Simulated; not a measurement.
## Sb_Zn in ZnO (P6_3mc), charge −1

One charge state (−1) of a substitutional impurity in ZnO (P6_3mc), run in a cell of 72 host atoms with 1 Zn taken out and 1 Sb put in.

Program: an electronic-structure code. Level of theory: plane-wave PAW DFT, r2SCAN; relaxation and single points of a defect supercell at fixed charge in a uniform background. Results are calculated unless marked as measured.

### 1. Set-up

The cell holds 72 atoms: 35 Zn, 36 O and 1 Sb. Its edges and angles: a = 9.705 Å, b = 9.705 Å, c = 10.424 Å, α = 90.0°, β = 90.0°, γ = 120.0°. It derives from ZnO (space group P6_3mc). Nearest the centre at fractional (0.444, 0.556, 0.500): Sb38 at 0.00 Å, O11 at 1.97 Å, O43 at 1.97 Å, O35 at 1.97 Å, O40 at 1.98 Å, Zn9 at 3.21 Å, Zn41 at 3.21 Å, Zn13 at 3.21 Å. The cell carries charge −1.

Structure file:

```xyz
72
Lattice="9.7047 0.0000 0.0000 -4.8523 8.4045 0.0000 0.0000 0.0000 10.4244" Properties=species:S:1:pos:R:3 pbc="T T T"
Zn    1.6174    0.9338    2.6083
Zn    0.0000    1.8677    0.0022
O     1.6174    0.9338    4.5862
O     0.0000    1.8677    1.9801
Zn    1.6174    0.9338    7.8205
Zn    0.0000    1.8677    5.2144
O     1.6174    0.9338    9.7984
O     0.0000    1.8677    7.1923
Zn    0.0000    3.7353    2.6083
Zn   -1.6174    4.6692    0.0022
O     0.0000    3.7353    4.5862
O    -1.6174    4.6692    1.9801
Zn    0.0000    3.7353    7.8205
Zn   -1.6174    4.6692    5.2144
O     0.0000    3.7353    9.7984
O    -1.6174    4.6692    7.1923
Zn   -1.6174    6.5368    2.6083
Zn   -3.2349    7.4707    0.0022
O    -1.6174    6.5368    4.5862
O    -3.2349    7.4707    1.9801
Zn   -1.6174    6.5368    7.8205
Zn   -3.2349    7.4707    5.2144
O    -1.6174    6.5368    9.7984
O    -3.2349    7.4707    7.1923
Zn    4.8523    0.9338    2.6083
Zn    3.2349    1.8677    0.0022
O     4.8523    0.9338    4.5862
O     3.2349    1.8677    1.9801
Zn    4.8523    0.9338    7.8205
Zn    3.2349    1.8677    5.2144
O     4.8523    0.9338    9.7984
O     3.2349    1.8677    7.1923
Zn    3.2349    3.7353    2.6083
Zn    1.6174    4.6692    0.0022
O     3.2349    3.7353    4.5862
O     1.6174    4.6692    1.9801
Zn    3.2349    3.7353    7.8205
Sb    1.6174    4.6692    5.2144
O     3.2349    3.7353    9.7984
O     1.6174    4.6692    7.1923
Zn    1.6174    6.5368    2.6083
Zn    0.0000    7.4707    0.0022
O     1.6174    6.5368    4.5862
O     0.0000    7.4707    1.9801
Zn    1.6174    6.5368    7.8205
Zn    0.0000    7.4707    5.2144
O     1.6174    6.5368    9.7984
O     0.0000    7.4707    7.1923
Zn    8.0872    0.9338    2.6083
Zn    6.4698    1.8677    0.0022
O     8.0872    0.9338    4.5862
O     6.4698    1.8677    1.9801
Zn    8.0872    0.9338    7.8205
Zn    6.4698    1.8677    5.2144
O     8.0872    0.9338    9.7984
O     6.4698    1.8677    7.1923
Zn    6.4698    3.7353    2.6083
Zn    4.8523    4.6692    0.0022
O     6.4698    3.7353    4.5862
O     4.8523    4.6692    1.9801
Zn    6.4698    3.7353    7.8205
Zn    4.8523    4.6692    5.2144
O     6.4698    3.7353    9.7984
O     4.8523    4.6692    7.1923
Zn    4.8523    6.5368    2.6083
Zn    3.2349    7.4707    0.0022
O     4.8523    6.5368    4.5862
O     3.2349    7.4707    1.9801
Zn    4.8523    6.5368    7.8205
Zn    3.2349    7.4707    5.2144
O     4.8523    6.5368    9.7984
O     3.2349    7.4707    7.1923
```

The host's dielectric constants go in as inputs: (5.30, 5.30, 5.34) for the electrons alone, (10.07, 10.07, 10.93) with the ions, from a response run on this crystal (DFPT, PBEsol) at that run's own cell.

The cell's shortest repeat is 9.7 Å.

The run is spin-polarised, with the moment locked to 2 μB.

### 2. Geometry, r2SCAN

Random displacements of about 0.05 Å break the site symmetry at the start, so that the relaxation can reach a distorted minimum if there is one. Forces are taken at one point at (¼, ¼, ¼). The cell holds 1 electron more than the neutral one, with a uniform background that keeps it neutral on the whole. The moment is locked at 2 μB to get this spin state; other moments, where tried, are runs of their own.

File qm1_M2.relax/input.yaml:

```yaml
crystal:
  lattice:
    - [3.23489549, 0.0, 0.0]
    - [-1.61744775, 2.80150168, 0.0]
    - [0.0, 0.0, 5.2122085]
  atoms:
    - { symbol: Zn, position: [0.66666667, 0.33333333, 0.50041752] }
    - { symbol: Zn, position: [0.33333333, 0.66666667, 0.00041752] }
    - { symbol: O, position: [0.66666667, 0.33333333, 0.87989248] }
    - { symbol: O, position: [0.33333333, 0.66666667, 0.37989248] }
  supercell: [3, 3, 2]
  defects: [{ substitution: { at: 37, symbol: Sb } }]
total_charge: -1
basis:
  ecutwfc: 500
  xc_grid: 2
hamiltonian:
  xc: r2scan
  pseudopotentials: { kind: paw, paw: { folder: soft_1 } }
kpoints:
  mp_grid: { grid: [1, 1, 1], shift: [0.25, 0.25, 0.25] }
magnetization:
  spin_polarized: true
  initial_magnetization: 2
  spin_locking: { lock_magnetization: hard }
scf:
  occupations: { method: fixed }
  max_iter: 100
output:
  forces: true
  charged_corrections: { epsilon: [5.3, 5.3, 5.34], static_epsilon: [10.07, 10.07, 10.93] }
relax:
  f_tol: 0.02
  max_steps: 80
  random_displacement: { amplitude: 0.05, seed: 5819 }
checkpoint:
  write: "../qm1_M2.relax.run"
  compress: false
  write_wavefunctions: true
  write_every: 100000
```

Launch:

```sh
> dft run input.yaml --threads 4 --pin off --max-ram 15073MiB --backend cpu --events-out ev --progress --plain --runs-dir out
```

Numbers of over 12 decimals in the logs are rounded to 6 here.

Log:

```text
[... repeated set-up lines and file paths are left out, and long positions are rounded to six places ...]
Warning: This run holds its total moment fixed (magnetization.spin_locking.lock_magnetization: hard) and mixes its density by anderson or broyden (scf.mixing.algorithm, typed or taken by auto). [...]
Engine: dft, aarch64-unknown-linux-gnu
Pseudopotentials: kind: paw
Pseudopotential: Zn, paw, valence charge 12, recommended cutoff 500 eV (meta_gga), soft_1/Zn.paw
Pseudopotential: O, paw, valence charge 6, recommended cutoff 500 eV (meta_gga), soft_1/O.paw
Pseudopotential: Sb, paw, valence charge 15, recommended cutoff 500 eV (meta_gga), soft_1/Sb.paw
Functional definition: r2SCAN
  parameter k0 = 0.174
  parameter k1 = 0.065
  parameter a1 = 4.9479
  exchange = r2scan_x(k0 = k0, k1 = k1, a1 = a1)
  correlation = r2scan_c
Crystal: 72 atoms, lattice volume = 850.248 Å³
Basis set: ecut = 500 eV, 21561 PW (Γ), exchange–correlation on 144×144×160 points (8 copies of the dense FFT grid, shifted against one another)
Bands: 399, of which v1, the nominal top of the filled ones, is band 326 counted from 1 (325 counted from 0)
Symmetry: 1 space group operations
k-points: 1
Non-local potential: Zn, projectors of the file, l = 0: 2, l = 1: 2, l = 2: 3, l = 3: 1
Non-local potential: O, projectors of the file, l = 0: 2, l = 1: 2, l = 2: 1
Non-local potential: Sb, projectors of the file, l = 0: 2, l = 1: 2, l = 2: 2, l = 3: 1
PAW form: soft (Blöchl's): semilocal exchange-correlation on the pseudo side does not see the compensation charge
PAW frozen core: Zn, regenerated for the run's functional (the file was generated under x = pbe(κ = 0.804, μ = 0.219515), c = pbe(β = 0.066725))
PAW frozen core: O, regenerated for the run's functional (the file was generated under x = pbe(κ = 0.804, μ = 0.219515), c = pbe(β = 0.066725))
PAW frozen core: Sb, regenerated for the run's functional (the file was generated under x = pbe(κ = 0.804, μ = 0.219515), c = pbe(β = 0.066725))
PAW one-centre angular grid: Zn, 590 points (default); XC on 160 Gauss nodes
PAW one-centre angular grid: O, 302 points (default); XC on 160 Gauss nodes
PAW one-centre angular grid: Sb, 590 points (default); XC on 160 Gauss nodes
Initial density: superposition of atomic densities (chi_scale 0.1, normalization cell, long waves kept (reshape's long-wave potential 0.11 eV rms))
Starting moments: Σ|m| = 2 μB on 72 of 72 sites
Initial wavefunctions: pseudopotential atomic-orbital guess
Functional: x = r2scan, c = r2scan; τ floored in thin density (d = 2e-4 eV/Å³)
SCF iter   1: F=—  HF=-143390.612099 eV  |F-HF|=—  |Δ(HF+E_count)|=         —  Δρ=6.03e-2 (↑5.53e-2 ↓6.03e-2)  dr2=6.49e1  dr2_τ=4.17e-1  dr2_m=6.31e-2  M=2.000 μB ∫|m|=2.007 μB  β_m=1.20  ethr=3.10e-3  ⟨swp⟩=5.0  Hψ=2912  notcnv=0  defer=140
preconditioner: auto → Resta (q_TF=auto, 2.610 Å⁻¹)  ε∞=5.6  [insulator: Δε(μ)=0.200 eV  Ē_g=15.206 eV  n_scr=242 (ndim 8)  ℏωp=32.5 eV  f_vac=0.000  ε∞_Penn≈5.6]
spin=Collinear: Resta preconditioning applied to the charge; magnetization (m = ρ↑ − ρ↓) channel mixes plain (no charge-response kernel on spin).
SCF iter   2: F=—  HF=-143377.703435 eV  |F-HF|=—  |Δ(HF+E_count)|=    1.29e1  Δρ=3.08e-2 (↑3.08e-2 ↓3.03e-2)  dr2=2.08e1  dr2_τ=8.36e-2  dr2_m=2.26e-3  M=2.000 μB ∫|m|=2.050 μB  β_m=1.20  ethr=3.10e-3  ⟨swp⟩=2.0  Hψ=1447  notcnv=0  defer=139  κ⁻¹=1.0e0(r=1)
SCF iter   3: F=—  HF=-143375.439680 eV  |F-HF|=—  |Δ(HF+E_count)|=    2.26e0  Δρ=8.79e-3 (↑8.57e-3 ↓8.79e-3)  dr2=2.50e0  dr2_τ=1.58e-2  dr2_m=3.53e-3  M=2.000 μB ∫|m|=2.080 μB  β_m=1.20  ethr=3.10e-3  ⟨swp⟩=2.5  Hψ=1464  notcnv=0  defer=139  κ⁻¹=2.1e-2(r=2)
SCF iter   4: F=—  HF=-143375.030402 eV  |F-HF|=—  |Δ(HF+E_count)|=   4.09e-1  Δρ=4.47e-3 (↑4.22e-3 ↓4.47e-3)  dr2=4.42e-1  dr2_τ=5.66e-3  dr2_m=2.89e-3  M=2.000 μB ∫|m|=2.086 μB  β_m=1.20  ethr=3.84e-4  ⟨swp⟩=2.0  Hψ=1517  notcnv=0  defer=142  κ⁻¹=9.2e-3(r=3)
SCF iter   5: F=—  HF=-143375.316011 eV  |F-HF|=—  |Δ(HF+E_count)|=   2.86e-1  Δρ=3.30e-3 (↑3.30e-3 ↓3.17e-3)  dr2=1.66e-1  dr2_τ=1.43e-3  dr2_m=1.74e-4  M=2.000 μB ∫|m|=2.085 μB  β_m=1.20  ethr=6.77e-5  ⟨swp⟩=2.5  Hψ=1310  notcnv=0  defer=142  κ⁻¹=8.4e-4(r=4)
SCF iter   6: F=—  HF=-143375.417980 eV  |F-HF|=—  |Δ(HF+E_count)|=   1.02e-1  Δρ=1.21e-3 (↑9.11e-4 ↓1.21e-3)  dr2=2.39e-2  dr2_τ=1.70e-4  dr2_m=5.40e-4  M=2.000 μB ∫|m|=2.087 μB  β_m=1.20  ethr=2.54e-5  ⟨swp⟩=3.0  Hψ=1275  notcnv=0  defer=142  κ⁻¹=2.9e-4(r=5)
SCF iter   7: F=—  HF=-143375.405490 eV  |F-HF|=—  |Δ(HF+E_count)|=   1.25e-2  Δρ=5.49e-4 (↑5.49e-4 ↓5.04e-4)  dr2=6.27e-3  dr2_τ=5.16e-5  dr2_m=3.74e-5  M=2.000 μB ∫|m|=2.087 μB  β_m=1.20  ethr=3.67e-6  ⟨swp⟩=2.0  Hψ=670  notcnv=0  defer=142  κ⁻¹=4.8e-5(r=6)
SCF iter   8: F=—  HF=-143375.405896 eV  |F-HF|=—  |Δ(HF+E_count)|=   4.06e-4  Δρ=2.88e-4 (↑2.88e-4 ↓2.81e-4)  dr2=1.11e-3  dr2_τ=1.30e-5  dr2_m=6.56e-6  M=2.000 μB ∫|m|=2.087 μB  β_m=1.20  ethr=9.62e-7  ⟨swp⟩=2.0  Hψ=1452  notcnv=0  defer=142  κ⁻¹=8.8e-6(r=7)
SCF iter   9: F=—  HF=-143375.409850 eV  |F-HF|=—  |Δ(HF+E_count)|=   3.95e-3  Δρ=2.16e-4 (↑2.03e-4 ↓2.16e-4)  dr2=5.33e-4  dr2_τ=3.70e-6  dr2_m=1.80e-6  M=2.000 μB ∫|m|=2.086 μB  β_m=1.20  ethr=1.70e-7  ⟨swp⟩=2.0  Hψ=1304  notcnv=0  defer=142  κ⁻¹=4.0e-6(r=8)
SCF iter  10: F=—  HF=-143375.411230 eV  |F-HF|=—  |Δ(HF+E_count)|=   1.38e-3  Δρ=1.19e-4 (↑1.19e-4 ↓1.18e-4)  dr2=2.25e-4  dr2_τ=1.11e-6  dr2_m=2.41e-7  M=2.000 μB ∫|m|=2.086 μB  β_m=1.20  ethr=8.17e-8  ⟨swp⟩=2.0  Hψ=1302  notcnv=0  defer=142  κ⁻¹=1.1e-6(r=8)
SCF iter  11: F=—  HF=-143375.411292 eV  |F-HF|=—  |Δ(HF+E_count)|=   6.22e-5  Δρ=4.75e-5 (↑4.75e-5 ↓4.63e-5)  dr2=4.75e-5  dr2_τ=4.34e-7  dr2_m=2.25e-7  M=2.000 μB ∫|m|=2.086 μB  β_m=1.20  ethr=3.45e-8  ⟨swp⟩=2.0  Hψ=1266  notcnv=0  defer=142  κ⁻¹=5.3e-6(r=8)
SCF iter  12: F=—  HF=-143375.411279 eV  |F-HF|=—  |Δ(HF+E_count)|=   1.39e-5  Δρ=1.90e-5 (↑1.90e-5 ↓1.84e-5)  dr2=6.67e-6  dr2_τ=8.76e-8  dr2_m=1.07e-7  M=2.000 μB ∫|m|=2.086 μB  β_m=1.20  ethr=1.53e-9  ⟨swp⟩=3.0  Hψ=2721  notcnv=0  κ⁻¹=8.9e-6(r=8)
SCF iter  13: F=-143375.411285 eV  HF=-143375.411283 eV  |F-HF|=2.26e-6  |Δ(HF+E_count)|=   4.31e-6  Δρ=1.05e-5 (↑9.30e-6 ↓1.05e-5)  dr2=1.48e-6  dr2_τ=1.72e-8  dr2_m=3.07e-8  M=2.000 μB ∫|m|=2.086 μB  ethr=1.02e-9  ⟨swp⟩=4.0  Hψ=2136  notcnv=0
SCF 1 converged in 13 iterations: F = -143375.411285 eV  dr2 = 1.48e-6
  greatest PAW one-centre occupation: 0.996 electrons in one spin orbital (limit 2), on the Sb atom at site 37 (counted from 0), in its partial waves of l = 2
[...]
SCF iter   5: F=—  HF=-143377.886542 eV  |F-HF|=—  |Δ(HF+E_count)|=   7.45e-4  Δρ=3.38e-5 (↑3.10e-5 ↓3.38e-5)  dr2=3.52e-5  dr2_τ=1.37e-7  dr2_m=3.03e-7  M=2.000 μB ∫|m|=2.089 μB  β_m=1.20  ethr=1.50e-8  ⟨swp⟩=3.0  Hψ=1883  notcnv=0  defer=137  κ⁻¹=8.7e-4(r=4)
SCF iter   6: F=—  HF=-143377.886545 eV  |F-HF|=—  |Δ(HF+E_count)|=   3.76e-6  Δρ=1.70e-5 (↑1.70e-5 ↓1.63e-5)  dr2=9.87e-6  dr2_τ=4.57e-8  dr2_m=2.51e-7  M=2.000 μB ∫|m|=2.089 μB  β_m=1.20  ethr=5.40e-9  ⟨swp⟩=3.0  Hψ=1600  notcnv=0  defer=139  κ⁻¹=3.2e-4(r=5)
SCF iter   7: F=—  HF=-143377.886547 eV  |F-HF|=—  |Δ(HF+E_count)|=   1.50e-6  Δρ=8.26e-6 (↑8.26e-6 ↓8.02e-6)  dr2=2.24e-6  dr2_τ=1.10e-8  dr2_m=6.67e-8  M=2.000 μB ∫|m|=2.089 μB  β_m=1.20  ethr=1.51e-9  ⟨swp⟩=3.0  Hψ=1316  notcnv=0  defer=139  κ⁻¹=7.8e-5(r=6)
SCF iter   8: F=—  HF=-143377.886548 eV  |F-HF|=—  |Δ(HF+E_count)|=   8.05e-7  Δρ=5.44e-6 (↑5.17e-6 ↓5.44e-6)  dr2=7.14e-7  dr2_τ=2.42e-9  dr2_m=3.61e-9  M=2.000 μB ∫|m|=2.089 μB  β_m=1.20  ethr=3.43e-10  ⟨swp⟩=3.0  Hψ=1599  notcnv=0  defer=139  κ⁻¹=1.7e-5(r=7)
SCF iter   9: F=—  HF=-143377.886548 eV  |F-HF|=—  |Δ(HF+E_count)|=   3.14e-7  Δρ=2.96e-6 (↑2.95e-6 ↓2.96e-6)  dr2=1.92e-7  dr2_τ=9.46e-10  dr2_m=2.90e-9  M=2.000 μB ∫|m|=2.089 μB  β_m=1.20  ethr=1.09e-10  ⟨swp⟩=2.5  Hψ=1315  notcnv=0  defer=139  κ⁻¹=4.7e-6(r=8)
SCF iter  10: F=-143377.886548 eV  HF=-143377.886548 eV  |F-HF|=1.28e-9  |Δ(HF+E_count)|=   7.08e-8  Δρ=1.05e-6 (↑1.05e-6 ↓8.98e-7)  dr2=2.31e-8  dr2_τ=1.63e-10  dr2_m=5.72e-10  M=2.000 μB ∫|m|=2.089 μB  ethr=1.53e-11  ⟨swp⟩=4.0  Hψ=2752  notcnv=0
SCF 12 converged in 10 iterations: F = -143377.886548 eV  dr2 = 2.31e-8
relax step  12: F+E_penalty+E_count = -143377.88654807 eV  Δ(F+E_penalty+E_count) = -6.620e-4 eV  max|allowed force component| = 9.211e-3 eV/Å  Δτ_max = 0.0113 Å  (10 SCF iters, accepted)
NSCF: frozen V_eff on 1 k-points
the band table was solved once a step of the walk had ended and its energy, with any forces and stress, was formed, with the checks that follow a solve (3120 applications of the Hamiltonian). They found nothing against the state; [...]
iter 1 solved again at ethr=3.54e-12 eV; its pass at ethr=3.10e-3 eV (dr2=2.31e-8 eV) is discarded
SCF iter   1: F=—  HF=-143377.886548 eV  |F-HF|=—  |Δ(HF+E_count)|=         —  Δρ=1.05e-6 (↑1.05e-6 ↓8.98e-7)  dr2=2.31e-8  dr2_τ=1.63e-10  dr2_m=5.72e-10  M=2.000 μB ∫|m|=2.089 μB  β_m=1.20  ethr=3.54e-12  ⟨swp⟩=3.0  Hψ=2899  notcnv=0
SCF iter   2: F=-143377.886548 eV  HF=-143377.886548 eV  |F-HF|=3.11e-9  |Δ(HF+E_count)|=  8.44e-10  Δρ=6.92e-7 (↑6.92e-7 ↓6.92e-7)  dr2=1.42e-8  dr2_τ=7.12e-11  dr2_m=2.83e-11  M=2.000 μB ∫|m|=2.089 μB  ethr=3.54e-12  ⟨swp⟩=3.5  Hψ=2111  notcnv=0
SCF 13 converged in 2 iterations: F = -143377.886548 eV  dr2 = 1.42e-8
NSCF: frozen V_eff on 1 k-points
the band table was solved once a step of the walk had ended and its energy, with any forces and stress, was formed, with the checks that follow a solve (2256 applications of the Hamiltonian). They found nothing against the state; [...]
SCF converged after 2 iterations
Stability not checked: this state was not tested for a lower state beside it, because the mixer in use, unlike msr1, does not test its closes by its own steps (another_mixer; see scf.mixing.algorithm and scf.lower_state_search)
Magnetization: 2.0000 μB (327.0000 up, 325.0000 down)
Absolute magnetization: 2.1107 μB (∫|ρ↑−ρ↓|, with the PAW one-centre terms)
Spin contamination: 0.0054 ħ² per cell (⟨S²⟩ above its minimum at these occupations)
Per-site moments (μB) at R_I (Å): [(0.00163779, 0.807798), (0.00141239, 0.801440), (0.012241, 0.810382), [... 69 left out ...]
Free energy (F): -143377.886548 eV
Harris-Foulkes:  -143377.886548 eV  (|F-HF|=3.11e-9)
Internal energy: -143377.886548 eV  (E = F + TS)
E sigma→0 (E₀):  -143377.886548 eV
Fermi energy:    9.659943 (↑ 9.659943, ↓ 7.576551) eV
--- Per-component energies (eV) ---
  E_band       = 780.644784
  E_kinetic    = 11384.818780
  E_local      = -79323.414032  (includes V_loc(G=0)·N_el)
  E_nonlocal   = 31376.087801
  E_hartree    = 29980.740644
  E_xc         = -5082.087322
  E_vxc        = -5553.136945  (∫ρ·V_xc dr)
  E_paw        = -77653.268625  (= ΣΔE_a)
  E_vpaw       = -17392.483378  (= ΣTr[D̂ρ^β])
  E_aug_tail   = 0.011591  (compensation charges beyond the density's cutoff)
  E_vtau       = 327.280284  (kinetic-family band-sum trace: ∫τ·v_τ [+ j·A + Jᵃ·Aᵃ] dr)
  E_ewald      = -54053.739971
  E_core_change = -7.035414  (= ΣΔE_core)
  E_smearing   = -0.000000  (= −TS)
  E_closure    = -0.000000  (closes the sum)
  E_deformation_potential = -14.385790  (in the stress; not in F)
  Σ components = -143377.886548   (vs F -143377.886548, Δ=0.00e0)
--- Forces (eV/Å), atoms counted from 1 ---
  atom   1  Zn    -0.00025745     0.00198077     0.00185808
  atom   2  Zn    -0.00082417     0.00176616     0.00044176
  [... 6 atoms left out ...]
  atom   9  Zn     0.00086031    -0.00000902     0.00517838
  [... 1 atom left out ...]
  atom  11  O      0.00104147     0.00220441     0.00716338
  [... 1 atom left out ...]
  atom  13  Zn     0.00046408     0.00116826    -0.00425227
  [... 19 atoms left out ...]
  atom  33  Zn     0.00010597     0.00075377     0.00242527
  [... 1 atom left out ...]
  atom  35  O      0.00682114    -0.00181903     0.00480277
  [... 2 atoms left out ...]
  atom  38  Sb    -0.00411572    -0.00440837    -0.00477041
  [... 1 atom left out ...]
  atom  40  O      0.00050757    -0.00211281    -0.00153935
  atom  41  Zn     0.00005023    -0.00327821     0.00362034
  [... 1 atom left out ...]
  atom  43  O     -0.00036402     0.00202070    -0.00159394
  [... 1 atom left out ...]
  atom  45  Zn    -0.00117138    -0.00033176    -0.00299853
  [... 27 atoms left out ...]
  max |Σ_I F_I| component: 1.26e-2 eV/Å
--- Charged-cell corrections in eV (Makov–Payne, q = -1.000 e, ε = [10.070, 10.070, 10.930]) ---
  F (periodic)     = -143377.886548  (uncorrected; the corrections below are reported, never added to it)
  E_corr1          = +0.209311  (monopole, q²α_M/2ε̄L, of the cell on which ε is isotropic)
  F Makov-Payne    = -143377.677237  (F + E_corr1; no measured alignment; for a localised charge, not one spread in a band: unchecked)
  no potential alignment in this run, which stands beside a crystal: run the host's input off dft write-host-input, and read the two finished runs by dft place-levels (neither reads a slab, a wire or a sheet, whose cell leaves a vacuum)
--- Band table (eV) ---
  k-point 0 ↑: bands = ["-21.6139", "-21.5821", "-21.5000", "-21.4894", [... 391 left out ...] "17.8568", "17.9818", "18.0023", "18.0800"]
  k-point 0 ↓: bands = ["-21.5845", "-21.5507", "-21.4211", "-21.3892", [... 391 left out ...] "17.9158", "18.0181", "18.0472", "18.1320"]
--- Relaxed structure (12 steps of the walk, 11 accepted, 0 SCFs on fresh bases) ---
  F+E_penalty+E_count = -143377.88654807 eV   max|allowed force component| = 9.211e-3 eV/Å
  atoms:
    - { symbol: Zn, position: [0.222301, 0.108958, 0.251069] }
    - { symbol: Zn, position: [0.107405, 0.215391, 0.000654] }
    [... 6 atoms left out ...]
    - { symbol: Zn, position: [0.224397, 0.443772, 0.232409] }
    [... 1 atom left out ...]
    - { symbol: O, position: [0.220611, 0.440736, 0.423204] }
    [... 1 atom left out ...]
    - { symbol: Zn, position: [0.210209, 0.440362, 0.762965] }
    [... 19 atoms left out ...]
    - { symbol: Zn, position: [0.555921, 0.443537, 0.235239] }
    [... 1 atom left out ...]
    - { symbol: O, position: [0.560496, 0.438463, 0.421569] }
    [... 2 atoms left out ...]
    - { symbol: Sb, position: [0.437276, 0.567932, 0.529523] }
    [... 1 atom left out ...]
    - { symbol: O, position: [0.442784, 0.555336, 0.766559] }
    - { symbol: Zn, position: [0.556109, 0.775434, 0.230888] }
    [... 1 atom left out ...]
    - { symbol: O, position: [0.560655, 0.781234, 0.421718] }
    [... 1 atom left out ...]
    - { symbol: Zn, position: [0.559210, 0.788563, 0.762822] }
    [... 27 atoms left out ...]
```

Wall time 14 min (4 threads of Arm Neoverse V2, shared host); peak memory 5.1 GiB.

The steps of the relaxation:

```tsv
step	energy less that of the first step (eV)	largest force component (eV/Å)
1	0.0000	2.7456
2	-1.3220	1.4802
3	-2.0937	1.3381
4	-2.3338	0.4722
5	-2.3706	0.3795
6	-2.4371	0.3006
7	-2.4480	0.2812
8	-2.4709	0.1079
9	-2.4735	0.0578
10	-2.4746	0.0367
11	-2.4731	0.0638
12	-2.4753	0.0092
```

Relaxation step 11 was tried and not accepted.

The atoms that moved most (Å, from the sites as typed, ahead of the random displacement):

```tsv
atom	dx	dy	dz	length
O40	-0.016	-0.002	0.799	0.800
Sb38	-0.130	0.104	0.306	0.349
O35	0.076	-0.050	-0.191	0.212
Zn34	0.002	-0.007	-0.203	0.203
Zn41	0.016	-0.020	-0.201	0.202
O43	0.032	0.029	-0.189	0.194
Zn9	0.024	-0.005	-0.185	0.186
O11	0.002	-0.031	-0.174	0.176
```

The largest force component ends at 0.0092 eV/Å, within the tolerance of 0.02 eV/Å. The energy fell by 2.48 eV, counted from the randomly displaced start.

Neighbours of Sb38 at the end:

```tsv
atom	distance (Å)
O43	2.122
O11	2.140
O35	2.404
O40	2.476
Zn45	3.060
Zn46	3.076
Zn13	3.096
Zn14	3.102
```

[end of part 1 of 2]

[Logs are printed without paths, hosts, clocks, repeated set-up lines and the standing remarks that a program may print on its own settings, such as how far it seeks lower states.]

[Hosts, paths, dates, database ids (printed as entryN), source tags and the programs' standing remarks are cut or masked in the printed files.]

[A defect's name tells the site on which it was built; relaxed atoms can leave that site.]

[For some hosts the program warned that the k-mesh of the response run may be too coarse for force constants and the static dielectric constant; such warnings are not shown here.]
